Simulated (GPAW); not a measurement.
# The (100) face of fcc Pb (6-atom slab): surface electronic structure, part 2 of 3

How far below the vacuum do the levels of the (100) face of fcc Pb (6-atom slab) lie, and where along the normal do they sit? Spin–orbit coupling is left out of the bands unless a step names it.

GPAW 26.7.0; DFT, PBEsol, PAW datasets of GPAW, plane waves, scalar-relativistic.

So far: The starting structure; The crystal that the slab is cut from.

### 3. Relaxation

System of this step: Pb. The cell holds 6 atoms: 6 Pb. Its edges and angles: a = 3.500 Å, b = 4.950 Å, c = 26.375 Å, α = 90.0°, β = 90.0°, γ = 135.0°. It derives from Pb. How the cell was made: stoichiometric; both faces alike. Regions: L1, 1 atom (1 Pb); L2, 1 atom (1 Pb); L3, 1 atom (1 Pb); mid, 1 atom (1 Pb); rest, 2 atoms (2 Pb). Vacuum lies along c.

Levels and vacuum steps follow bond lengths, so the atoms are relaxed first. 2 atoms are held to stand for the bulk.

Input file run.py:

```python
import json
import numpy as np
from ase import Atoms
from ase.parallel import paropen
from gpaw import GPAW, PW, FermiDirac, Mixer, MixerDif, setup_paths
from ase.constraints import FixAtoms
from ase.optimize import BFGS

setup_paths.insert(0, '.')
atoms = Atoms(['Pb', 'Pb', 'Pb', 'Pb', 'Pb', 'Pb'],
              cell=[[3.500207, 0.0, 0.0], [-3.500207, 3.500207, 0.0], [0.0, 0.0, 26.3751]],
              scaled_positions=[[1.0, 1.0, 0.734598], [1.0, 0.5, 0.640759], [1.0, 1.0, 0.54692], [1.0, 0.5, 0.45308], [1.0, 1.0, 0.359241], [1.0, 0.5, 0.265402]],
              pbc=(True, True, True))
params = dict(mode=PW(420),
              xc='PBEsol',
              kpts={'size': (12, 12, 1), 'gamma': True},
              occupations=FermiDirac(0.05),
              nbands=-8,
              maxiter=200,
              txt='gs.txt',
              mixer=Mixer(0.05, 8, 80))
atoms.set_constraint(FixAtoms([2, 3]))
atoms.calc = calc = GPAW(**params)
opt = BFGS(atoms, trajectory='relax.traj', logfile='relax.log')
done = opt.run(fmax=0.03, steps=45)
atoms.get_potential_energy()
ef = calc.get_fermi_level()
nk, ns = len(calc.get_ibz_k_points()), calc.get_number_of_spins()
out = dict(free=atoms.get_potential_energy(force_consistent=True), ef=ef, nel=calc.get_number_of_electrons(), cell=atoms.cell[:], frac=atoms.get_scaled_positions(wrap=False),
           eig=[[calc.get_eigenvalues(k, s) for k in range(nk)] for s in range(ns)], forces=atoms.get_forces(apply_constraint=False), done=bool(done))
out['v'] = calc.get_electrostatic_potential().mean(axis=(0, 1))
with paropen('out.json', 'w') as f:
    json.dump(out, f, default=lambda a: a.tolist())
```

On the command line:

```sh
$ gpaw-setup -f PBEsol Pb > setup.log
$ OMP_NUM_THREADS=1 mpirun -n 4 gpaw python run.py > run.log
```

Numbers of over 12 decimals in the logs are rounded to 6 here.

Log:

```text
__  _  _
 | _ |_)|_||  |
 |__||  | ||/\| - 26.7.0

units:  Angstrom and eV
cores:  4
OpenMP: True

Versions:

Paths:

Git-hashes:

OMP_NUM_THREADS: 1

Environment variables:
  GPAW_CPUPY:          False
  GPAW_DEBUG:          False
  GPAW_MPI_BACKEND:    cgpaw
  GPAW_MPI_OPTIONS:    None
  GPAW_NO_C_EXTENSION: False
  GPAW_NO_GPU_MPI:     False
  GPAW_TRACE:          False
  GPAW_USE_GPUS:       False

Input parameters:
  mode=PW(ecut=420.0),
  kpts=MonkhorstPack(size=(12, 12, 1), gamma=True),
  maxiter=200,
  mixer=Pulay(name='pulay', nmaxold=8, beta=0.05, weight=80, sigma=0.015, g_ss=None),
  nbands=-8,
  occupations=Occupations(name='fermi-dirac', width=0.05, fixmagmom=False),
  xc=XC(name='PBEsol')

Diagonalizing LCAO Hamiltonian
Converting LCAO to pw mode

        Pb

            Pb

        Pb

            Pb

        Pb

            Pb

Atoms  # Å, Bohr magnetons
|   | symbol |        x |        y |         z |    initial magnetic moments |
|---|--------|----------|----------|-----------|-----------------------------|
| 0 |     Pb | 0.000000 | 3.500207 | 19.375096 | ( 0.0000,  0.0000,  0.0000) |
| 1 |     Pb | 1.750104 | 1.750104 | 16.900083 | ( 0.0000,  0.0000,  0.0000) |
| 2 |     Pb | 0.000000 | 3.500207 | 14.425070 | ( 0.0000,  0.0000,  0.0000) |
| 3 |     Pb | 1.750104 | 1.750104 | 11.950030 | ( 0.0000,  0.0000,  0.0000) |
| 4 |     Pb | 0.000000 | 3.500207 |  9.475017 | ( 0.0000,  0.0000,  0.0000) |
| 5 |     Pb | 1.750104 | 1.750104 |  7.000004 | ( 0.0000,  0.0000,  0.0000) |

Unit cell  # Å
| periodic |         x |        y |         z |   lengths |     angles |
|----------|-----------|----------|-----------|-----------|------------|
|      yes |  3.500207 | 0.000000 |  0.000000 |  3.500207 |  90.000000 |
|      yes | -3.500207 | 3.500207 |  0.000000 |  4.950040 |  90.000000 |
|      yes |  0.000000 | 0.000000 | 26.375100 | 26.375100 | 135.000000 |

Number of symmetries: 4
Symmetry operations  # r_c * U_cc + t_c -> r_c
|   | kind |            matrix            |
|---|------|------------------------------|
| 0 |  σ   |  1, 1, 0,  0,-1, 0,  0, 0, 1 |
| 1 |  E   |  1, 0, 0,  0, 1, 0,  0, 0, 1 |
| 2 |  C2  | -1, 0, 0,  0,-1, 0,  0, 0, 1 |
| 3 |  σ   | -1,-1, 0,  0, 1, 0,  0, 0, 1 |

BZ-sampling:
  Number of BZ points: 144
  Number of IBZ points: 43

  Monkhorst-Pack size: [12, 12, 1]
  Monkhorst-Pack shift: [0.041667, 0.041667, 0.0]

K-points  # in reciprocal-cell coordinates
|     |                                coordinates |     weight |
|-----|--------------------------------------------|------------|
|   0 | ( -0.00000000,  -0.00000000,   0.00000000) | 0.00694444 |
|   1 | (  0.08333333,  -0.16666667,   0.00000000) | 0.01388889 |
|   2 | (  0.08333333,  -0.08333333,   0.00000000) | 0.02777778 |
|   3 | (  0.08333333,  -0.00000000,   0.00000000) | 0.01388889 |
|   4 | (  0.16666667,  -0.33333333,   0.00000000) | 0.01388889 |
|   5 | (  0.16666667,  -0.25000000,   0.00000000) | 0.02777778 |
|   6 | (  0.16666667,  -0.16666667,   0.00000000) | 0.02777778 |
|   7 | (  0.16666667,  -0.08333333,   0.00000000) | 0.02777778 |
|   8 | (  0.16666667,  -0.00000000,   0.00000000) | 0.01388889 |
|   9 | (  0.25000000,  -0.41666667,   0.00000000) | 0.02777778 |
| ... |                                            |            |
|  42 | (  0.50000000,   0.50000000,   0.00000000) | 0.01388889 |

Plane wave coefficients: 6376
Cutoff: 420.0 eV

Spin-components: 1 (collinear spins)
Bands:           50
Projectors:      36
Spin-degeneracy: 2
Datatype:        complex128

  Storage: CPU
  Wave functions: 216_479_200 bytes (54_119_800 per core)
  Projectors: 90_921_264 bytes (22_730_316 per core)

Parallelization:
  kpt:    4
  domain: 1
  band:   1

Density:
  Valence electrons: 84.0
  Components: 1
  Grid points: [ 24  24 125]
  Charge: 0.0  # |e|

Potential:
  Grid points: [ 24  24 125]

species:
  Pb:
    name:    Lead
    Z:       82.0
    valence: 14
    core:    68
    charge:  0.0  # [|e|]
    compensation charges:
      type: gauss
      rc: 0.38  # [Å]
      lmax: 2
    cutoffs:
      filter: 2.36  # [Å]
      core: 2.43  # [Å]
    projectors
    | kind |    occ | energy [eV] | rcut [Å] |
    |------|--------|-------------|----------|
    |   6s |  2.000 |     -12.024 |    1.259 |
    |   6p |  2.000 |      -3.525 |    1.275 |
    |   5d | 10.000 |     -21.194 |    1.217 |
    |    s |        |      15.187 |    1.259 |
    |    p |        |      23.686 |    1.275 |
    |    d |        |       6.017 |    1.217 |

    Using partial waves for Pb as LCAO basis

Reference energy: -3402737.965563  # eV

eigensolver:
  PPCG
  Converge bands: occupied
  niter=2

density mixing:
  Pulay-Mixer
  Linear mixing parameters: 0.05
  Old densities: 8
  Fourier metric: weight=80, sigma=0.015

occupation numbers:
  Fermi-Dirac:
    width: 0.0500  # eV

poisson solver:
  ecut: 3360.0  # eV

xc functional:
  name: PBEsol with 2 nearest neighbor stencil

Initialization done in: 3.486 s

convergence criteria:
- Maximum [total energy] change in last 3 cyles: 0.0005 eV / valence electron
- Maximum integral of absolute [dens]ity change: 0.0001 electrons / valence electron
- Maximum integral of absolute [eigenst]ate change: 4e-08 eV^2 / valence electron
maximum number of iterations: 200

SCF iterations
|iter     |     time |      energy | eigst |  dens |
|---------|----------|-------------|-------|-------|
|iter:   1|       0s |  -24.501194 | -0.11 |       |
|iter:   2|       5s |  -24.510134 | -1.62 | -1.71 |
|iter:   3|       9s |  -24.492238c| -2.77 | -1.77 |
|iter:   4|      14s |  -24.424626 | -2.18 | -1.80 |
|iter:   5|      19s |  -24.418613 | -3.36 | -2.13 |
|iter:   6|      23s |  -24.416471c| -2.90 | -2.19 |
|iter:   7|      28s |  -24.413603c| -3.58 | -2.46 |
|iter:   8|      32s |  -24.413364c| -4.07 | -2.98 |
|iter:   9|      37s |  -24.413359c| -4.68 | -3.24 |
|iter:  10|      41s |  -24.413300c| -4.62 | -3.25 |
|iter:  11|      46s |  -24.413321c| -5.53 | -3.78 |
|iter:  12|      50s |  -24.413315c| -5.72 | -3.92 |
|iter:  13|      55s |  -24.413313c| -6.48 | -4.27c|
|iter:  14|      59s |  -24.413310c| -6.57 | -4.34c|
|iter:  15|      64s |  -24.413314c| -6.46 | -4.48c|
|iter:  16|      68s |  -24.413314c| -7.19 | -4.86c|
|iter:  17|      72s |  -24.413315c| -7.56c| -4.87c|

Converged in 17 steps
SCF loop duration: 76.473 s (4.498 s/step)
Energy contributions relative to reference atoms: (reference = -3402737.965563)

Energy contributions:
  Kinetic:          42.332655
  Coulomb:         -44.528280
  Zero:              0.311358
  External:          0.000000
[...]
|iter:   5|     610s |  -24.523202 | -3.53 | -2.59 |
[...]
|iter:  15|     655s |  -24.507755c| -7.13 | -4.47c|
|iter:  16|     657s |  -24.507755c| -7.87c| -4.71c|

Converged in 16 steps
SCF loop duration: 68.005 s (4.250 s/step)
Energy contributions relative to reference atoms: (reference = -3402737.965563)

Energy contributions:
  Kinetic:          48.009768
  Coulomb:         -48.926583
  Zero:              0.319490
  External:          0.000000
  Xc:              -23.896069
  Entropy:          -0.028720
  Spinorbit:         0.000000
  ----------------------------
  Free energy:     -24.522115
  Extrapolated:    -24.507755

dipole moment: (-44.425875, -44.425785, 0.000674)  # |e|*Ang

Fermi level: 2.525
Eigenvalues  # (at kpt = [-0.000, -0.000, 0.000])
| band index |      eig [eV] | occ [0-2] |
|------------|---------------|-----------|
[...]
|        ... |               |           |
[...]
|        ... |               |           |
[...]
No gap
No difference between direct/indirect transitions

Forces  # eV/Ang
|        x |        y |        z |
|----------|----------|----------|
[...]
Force computation time: 0.321  # s

[...]
Pb

            Pb

Atoms  # Å, Bohr magnetons
|   | symbol |        x |        y |         z |    initial magnetic moments |
|---|--------|----------|----------|-----------|-----------------------------|
[...]
| 4 |     Pb | 0.000000 | 3.500207 |  9.414126 | ( 0.0000,  0.0000,  0.0000) |
| 5 |     Pb | 1.750104 | 1.750104 |  7.181965 | ( 0.0000,  0.0000,  0.0000) |

Unit cell  # Å
| periodic |         x |        y |         z |   lengths |     angles |
|----------|-----------|----------|-----------|-----------|------------|
|      yes |  3.500207 | 0.000000 |  0.000000 |  3.500207 |  90.000000 |
|      yes | -3.500207 | 3.500207 |  0.000000 |  4.950040 |  90.000000 |
|      yes |  0.000000 | 0.000000 | 26.375100 | 26.375100 | 135.000000 |

Initialization done in: 0.698 s

convergence criteria:
- Maximum [total energy] change in last 3 cyles: 0.0005 eV / valence electron
- Maximum integral of absolute [dens]ity change: 0.0001 electrons / valence electron
- Maximum integral of absolute [eigenst]ate change: 4e-08 eV^2 / valence electron
maximum number of iterations: 200

SCF iterations
|iter     |     time |      energy | eigst |  dens |
|---------|----------|-------------|-------|-------|
|iter:   1|     662s |  -24.512496c| -3.01 |       |
[...]
|iter:   5|     680s |  -24.508574c| -6.25 | -3.77 |
|iter:   6|     684s |  -24.508560c| -6.10 | -3.81 |
|iter:   7|     689s |  -24.508552c| -6.01 | -4.02c|
|iter:   8|     693s |  -24.508554c| -6.71 | -4.25c|
|iter:   9|     698s |  -24.508554c| -7.48c| -4.63c|

Converged in 9 steps
SCF loop duration: 39.886 s (4.432 s/step)
Energy contributions relative to reference atoms: (reference = -3402737.965563)

Energy contributions:
  Kinetic:          48.214278
  Coulomb:         -49.077583
  Zero:              0.316413
  External:          0.000000
  Xc:              -23.947315
  Entropy:          -0.028693
  Spinorbit:         0.000000
  ----------------------------
  Free energy:     -24.522901
  Extrapolated:    -24.508554

dipole moment: (-44.425647, -44.425856, -0.001499)  # |e|*Ang

Fermi level: 2.526
Eigenvalues  # (at kpt = [-0.000, -0.000, 0.000])
| band index |      eig [eV] | occ [0-2] |
|------------|---------------|-----------|
[...]
|        ... |               |           |
[...]
|        ... |               |           |
[...]
No gap
No difference between direct/indirect transitions

Forces  # eV/Ang
|        x |        y |        z |
|----------|----------|----------|
[...]
| -0.00000 |  0.00000 |  0.04058 |  # Pb   4
|  0.00000 |  0.00000 | -0.01548 |  # Pb   5

Force computation time: 0.312  # s

        Pb

            Pb

        Pb

            Pb

        Pb

            Pb

Atoms  # Å, Bohr magnetons
|   | symbol |        x |        y |         z |    initial magnetic moments |
|---|--------|----------|----------|-----------|-----------------------------|
| 0 |     Pb | 0.000000 | 3.500207 | 19.179491 | ( 0.0000,  0.0000,  0.0000) |
| 1 |     Pb | 1.750104 | 1.750104 | 16.942020 | ( 0.0000,  0.0000,  0.0000) |
| 2 |     Pb | 0.000000 | 3.500207 | 14.425070 | ( 0.0000,  0.0000,  0.0000) |
| 3 |     Pb | 1.750104 | 1.750104 | 11.950030 | ( 0.0000,  0.0000,  0.0000) |
| 4 |     Pb | 0.000000 | 3.500207 |  9.433458 | ( 0.0000,  0.0000,  0.0000) |
| 5 |     Pb | 1.750104 | 1.750104 |  7.195455 | ( 0.0000,  0.0000,  0.0000) |

Unit cell  # Å
| periodic |         x |        y |         z |   lengths |     angles |
|----------|-----------|----------|-----------|-----------|------------|
|      yes |  3.500207 | 0.000000 |  0.000000 |  3.500207 |  90.000000 |
|      yes | -3.500207 | 3.500207 |  0.000000 |  4.950040 |  90.000000 |
|      yes |  0.000000 | 0.000000 | 26.375100 | 26.375100 | 135.000000 |

Initialization done in: 0.693 s

convergence criteria:
- Maximum [total energy] change in last 3 cyles: 0.0005 eV / valence electron
- Maximum integral of absolute [dens]ity change: 0.0001 electrons / valence electron
- Maximum integral of absolute [eigenst]ate change: 4e-08 eV^2 / valence electron
maximum number of iterations: 200

SCF iterations
|iter     |     time |      energy | eigst |  dens |
|---------|----------|-------------|-------|-------|
|iter:   1|     703s |  -24.519939c| -2.58 |       |
|iter:   2|     707s |  -24.509400c| -3.35 | -2.48 |
|iter:   3|     712s |  -24.509370c| -4.59 | -3.30 |
|iter:   4|     716s |  -24.509297c| -5.41 | -3.36 |
|iter:   5|     721s |  -24.509227c| -5.30 | -3.47 |
|iter:   6|     725s |  -24.509208c| -5.67 | -3.65 |
|iter:   7|     729s |  -24.509188c| -5.75 | -3.78 |
|iter:   8|     734s |  -24.509190c| -6.51 | -4.03c|
|iter:   9|     738s |  -24.509190c| -7.06 | -4.34c|
|iter:  10|     743s |  -24.509191c| -7.60c| -4.51c|

Converged in 10 steps
SCF loop duration: 44.102 s (4.410 s/step)
Energy contributions relative to reference atoms: (reference = -3402737.965563)

Energy contributions:
  Kinetic:          48.458989
  Coulomb:         -49.254606
  Zero:              0.316009
  External:          0.000000
  Xc:              -24.015179
  Entropy:          -0.028806
  Spinorbit:         0.000000
  ----------------------------
  Free energy:     -24.523594
  Extrapolated:    -24.509191

dipole moment: (-44.425817, -44.426174, -0.002584)  # |e|*Ang

Fermi level: 2.530
Eigenvalues  # (at kpt = [-0.000, -0.000, 0.000])
| band index |      eig [eV] | occ [0-2] |
|------------|---------------|-----------|
[...]
|        ... |               |           |
[...]
|         39 |         4.600 |     0.000 |
|         40 |         4.600 |     0.000 |
|         41 |         4.662 |     0.000 |
|         42 |         4.968 |     0.000 |
|         43 |         4.968 |     0.000 |
|         44 |         5.837 |     0.000 |
|         45 |         5.870 |     0.000 |
|        ... |               |           |
|         49 |         7.780 |     0.000 |

No gap
No difference between direct/indirect transitions

Forces  # eV/Ang
|        x |        y |        z |
|----------|----------|----------|
|  0.00000 |  0.00000 |  0.00960 |  # Pb   0
|  0.00000 |  0.00000 | -0.00484 |  # Pb   1
|  0.00000 |  0.00000 | -0.14626 |  # Pb   2
|  0.00000 |  0.00000 |  0.14720 |  # Pb   3
| -0.00000 | -0.00000 |  0.00248 |  # Pb   4
|  0.00000 |  0.00000 | -0.00875 |  # Pb   5

Force computation time: 0.317  # s

timing:  # [seconds]
  Total:  751.124  # ━━━━━━━━━━━━━━━━━━━━━━━━━━━━━━━━━━━━━━━━━━━━━━━━━━━━━━━━
  Init:     3.199  #
  SCF:    733.724  # ━━━━━━━━━━━━━━━━━━━━━━━━━━━━━━━━━━━━━━━━━━━━━━━━━━━━━━╸
  Forces:   4.468  # ╸
  Move:     9.103  # ╸

Max RSS: 356.836  # MiB
```

Wall time 13 min (4 MPI ranks of Intel Xeon 6975P-C (Granite Rapids), shared host); 50 min of CPU time.

Relaxation path:

```tsv
step	energy less that of the first step (eV)	largest force (eV/Å)
1	0.0000	0.3380
2	-0.0054	0.3276
3	-0.0081	0.5881
4	-0.0752	0.1616
5	-0.0868	0.0861
6	-0.0881	0.0569
7	-0.0882	0.0408
8	-0.0880	0.0425
9	-0.0882	0.0462
10	-0.0901	0.0453
11	-0.0681	0.2926
12	-0.0944	0.0603
13	-0.0952	0.0408
14	-0.0959	0.0096
```

The atoms that moved most (Å):

```tsv
atom	dx	dy	dz	length
Pb1	0.000	0.000	-0.196	0.196
Pb6	0.000	0.000	0.195	0.195
Pb2	0.000	0.000	0.042	0.042
Pb5	0.000	0.000	-0.042	0.042
```

Final coordinates:

```xyz
6
Lattice="3.5002 0.0000 0.0000 -3.5002 3.5002 0.0000 0.0000 0.0000 26.3751" Properties=species:S:1:pos:R:3
Pb    0.0000    3.5002   19.1795
Pb    1.7501    1.7501   16.9420
Pb    0.0000    3.5002   14.4251
Pb    1.7501    1.7501   11.9500
Pb    0.0000    3.5002    9.4335
Pb    1.7501    1.7501    7.1955
```

Numbers from this step:

| Property | Result |
| --- | --- |
| free energy | -24.52 eV |
| Fermi energy | 2.530 eV |
| work function, upper face | 3.856 eV |
| work function, lower face | 3.856 eV |

The relaxation ends 16 meV an atom lower, with a reported largest force of 0.0096 eV/Å.

(Continued in part 3 of 3.)

[Logs are printed without paths, hosts, clocks, repeated set-up lines and the standing remarks that a program may print on its own settings, such as how far it seeks lower states.]

[Hosts, paths, dates, database ids (printed as entryN), source tags and the programs' standing remarks are cut or masked in the printed files.]

[Maps of the electrostatic potential energy from the unnamed code leave out the sawtooth potential of an applied field or a dipole correction, so their vacuum need not be flat; work functions include it.]
